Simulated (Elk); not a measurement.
# Cost against accuracy in the optics of CdS (Hawleyite), part 3 of 3

How far do the settings move the optical read-outs of CdS (Hawleyite)?

Elk 11.2.3 (patched build); DFT, LDA, all-electron APW+lo, Dirac cores, scalar-relativistic bands, independent-particle optical response without local fields.

So far. Step 11 (Bootstrap kernel, TB-mBJ): Against “RPA with local fields, TB-mBJ”: ε∞ goes from 3.84 to 4.41 and the main peak, at 7.12 eV before, now lies at 5.30 eV (another peak of like height takes the lead), at about the same cost with the bands' step included (this step alone took 8.4 min, against 7.3 min). Step 12 (Ground state with TB-mBJ and spin-orbit coupling): With TB-mBJ and spin-orbit coupling the gap on the mesh is 2.70 eV, against 0.86 eV in the first ground state.

## Step 13: Spin-orbit coupling, TB-mBJ

Spin-orbit coupling splits p, d and f bands, most on heavy atoms, and doubles the states to solve for.

This step: DFT, mBJ, all-electron APW+lo, Dirac cores, scalar-relativistic bands with second-variational spin-orbit coupling, independent-particle optical response without local fields (Elk 11.2.3 (patched build)).

Input file elk.in:

```
tasks
  121

optcomp
  1 1

xctype
  100 208 12

metagga
  .true.

nempty
  12

lorbcnd
  .true.

rgkmax
  7.0

spinorb
  .true.

cmagz
  .true.

swidth
  0.0055124

wplot
  400 100 0
  0.0 0.58799

sppath
  './'

avec
  0.000000000000 5.511386242471 5.511386242471
  5.511386242471 0.000000000000 5.511386242471
  5.511386242471 5.511386242471 0.000000000000

atoms
  2
  'Cd.in'
  1
  0.000000000000 0.000000000000 0.000000000000   0.000 0.000 0.000
  'S.in'
  1
  0.750000000000 0.750000000000 0.750000000000   0.000 0.000 0.000

ngridk
  9 9 9
```

Started as:

```
> OMP_NUM_THREADS=4 elk
```

The log of the run:

```text
┌─────────────────────────────────┐
│ Elk code version 11.2.3 started │
└─────────────────────────────────┘

Info(readinput): parameters set by metagga option
 lmaxi : 2
 gmaxvr :    16.00000000
 nrmtscf :    3.000000000
 msmgmt : 4
 epspot :    1000000.000
 epsengy :   0.1000000000E-05
 rminall :   0.1000000000E-04

┌────────────────────┐
│ Current task : 121 │
└────────────────────┘

Warning(chksvso): spin-orbit splittings by the second variation are low [figures from our tests cut]: local-orbitals by j (lorbdm 7 and 8, zora) mend levels alone
Info(checkmt): changed muffin-tin radius of species 1 (Cd) from   2.6000 to   2.5583
Info(checkmt): changed muffin-tin radius of species 2 (S) from   2.2000 to   2.1647

Info(dielectric):
 dielectric tensor written to EPSILON_ij.OUT
 optical conductivity written to SIGMA_ij.OUT
 for components
  i = 1, j = 1

┌──────────────────┐
│ Elk code stopped │
└──────────────────┘
```

Run time: 4.2 s. Hardware: 4 threads of Intel Xeon at 2.70GHz, shared host; peak memory 0.06 GiB; 16 s of CPU time.

Read-outs, printed or worked out from the files:

| Item | Value |
| --- | --- |
| electronic dielectric constant ε∞, mean over x, y and z (by symmetry where fewer were run) | 4.349 |
| main peak of Im epsilon, first axis | 7.078 eV |

TB-mBJ gaps from this build of Elk lie 0.1 to 0.25 eV off published all-electron values in test cases.

The Im ε has structure finer than the step of the table below, so its rows give means over 0.5 eV, whole bins alone (the curve runs from 0 to 16.0 eV). Peaks (eV: height): functional TB-mBJ 5.32: 4.72, 7.08: 8.14, 8.52: 7.31; spin-orbit coupling, TB-mBJ 5.32: 4.71, 7.08: 8.14, 8.48: 7.29.

The runs together. The Im ε by photon energy; means over each step:

```
photon energy (eV)  functional TB-mBJ  spin-orbit coupling, TB-mBJ
               0.5             0.0127                       0.0127
               1.0             0.0272                       0.0272
               1.5             0.0467                       0.0468
               2.0             0.0817                       0.0820
               2.5              0.246                        0.247
               3.0              0.521                        0.525
               3.5               1.05                         1.05
               4.0               1.26                         1.26
               4.5               2.07                         2.08
               5.0               2.82                         2.84
               5.5               4.11                         4.11
               6.0               3.86                         3.87
               6.5               6.09                         6.09
               7.0               7.16                         7.20
               7.5               5.64                         5.62
               8.0               5.91                         5.91
               8.5               6.99                         6.90
               9.0               4.61                         4.61
               9.5               3.32                         3.34
              10.0               2.32                         2.33
              10.5               2.00                         2.00
              11.0               1.50                         1.52
              11.5               1.62                         1.63
              12.0               1.57                         1.57
              12.5               1.39                         1.37
              13.0               1.35                         1.32
              13.5               1.02                         1.05
              14.0              0.842                        0.829
              14.5              0.869                        0.881
              15.0              0.772                        0.810
              15.5              0.813                        0.733
```

Against “functional TB-mBJ”: ε∞ stays at 4.35 and the main peak stays at 7.08 eV, at 5.8 times that run's time with the bands' step included (this step alone took 4.2 s, against 1.6 s).

## Step 14: Runs side by side

Times include the step that made the bands; memory is that of the last step alone.

Times are for 4 threads of Intel Xeon at 2.70GHz, shared host. The series side by side:

```
no.                            run  electronic dielectric constant ε∞, mean over x, y and z (by symmetry where fewer were run)     time  memory (GiB)
  1          independent particles                                                                                       7.587     18 s          0.03
  2          RPA with local fields                                                                                       6.978  6.3 min          0.13
  3               bootstrap kernel                                                                                       7.703  5.9 min          0.14
  4                 functional PBE                                                                                       6.515     15 s          0.04
  5              functional TB-mBJ                                                                                       4.346     50 s          0.05
  6  RPA with local fields, TB-mBJ                                                                                       3.842  8.1 min          0.18
  7       bootstrap kernel, TB-mBJ                                                                                       4.413  9.2 min          0.18
  8    spin-orbit coupling, TB-mBJ                                                                                       4.349  4.8 min          0.06
```

## Step 15: Results

```json
{
  "electronic dielectric constant ε∞, mean over x, y and z (by symmetry where fewer were run) (independent particles)": "7.59"
}
```

**Reading.** ε∞ moves most in “RPA with local fields, TB-mBJ” (-49 %), “functional TB-mBJ” (-43 %) and “bootstrap kernel, TB-mBJ, local fields included” (-42 %). It changes by under 1 % in “spin-orbit coupling, TB-mBJ, against functional TB-mBJ”. On the mesh the gap is 0.86 eV and the least direct gap 0.86 eV. With PBE the gap on the mesh is 1.14 eV, against 0.86 eV in the first ground state. With TB-mBJ the gap on the mesh is 2.72 eV, against 0.86 eV in the first ground state. With TB-mBJ and spin-orbit coupling the gap on the mesh is 2.70 eV, against 0.86 eV in the first ground state. Across the runs of step 14 the electronic dielectric constant ε∞, mean over x, y and z (by symmetry where fewer were run) runs from 3.84 (RPA with local fields, TB-mBJ) to 7.70 (bootstrap kernel), while the wall time spans a factor of 36. In the base spectrum excitons and phonon-assisted transitions are missing, and so are local fields; LDA gaps are as a rule too small, which pulls the onset down and ε∞ up. Long-range and bootstrap kernels model the attraction of electron and hole only roughly. In the base run the sum runs over mesh points 0.21 Å⁻¹ apart with no interpolation, so peaks are partly noise of the mesh; over so small a direct gap single mesh points weigh heavily, so ε∞, n and their changes from run to run can be far off.

[Machine, clock and banner lines and Python warnings are left out of the logs.]

[Logs are printed without paths, hosts, clocks, repeated set-up lines and the standing remarks that a program may print on its own settings, such as how far it seeks lower states.]

[Hosts, paths, dates, database ids (printed as entryN), source tags and the programs' standing remarks are cut or masked in the printed files.]
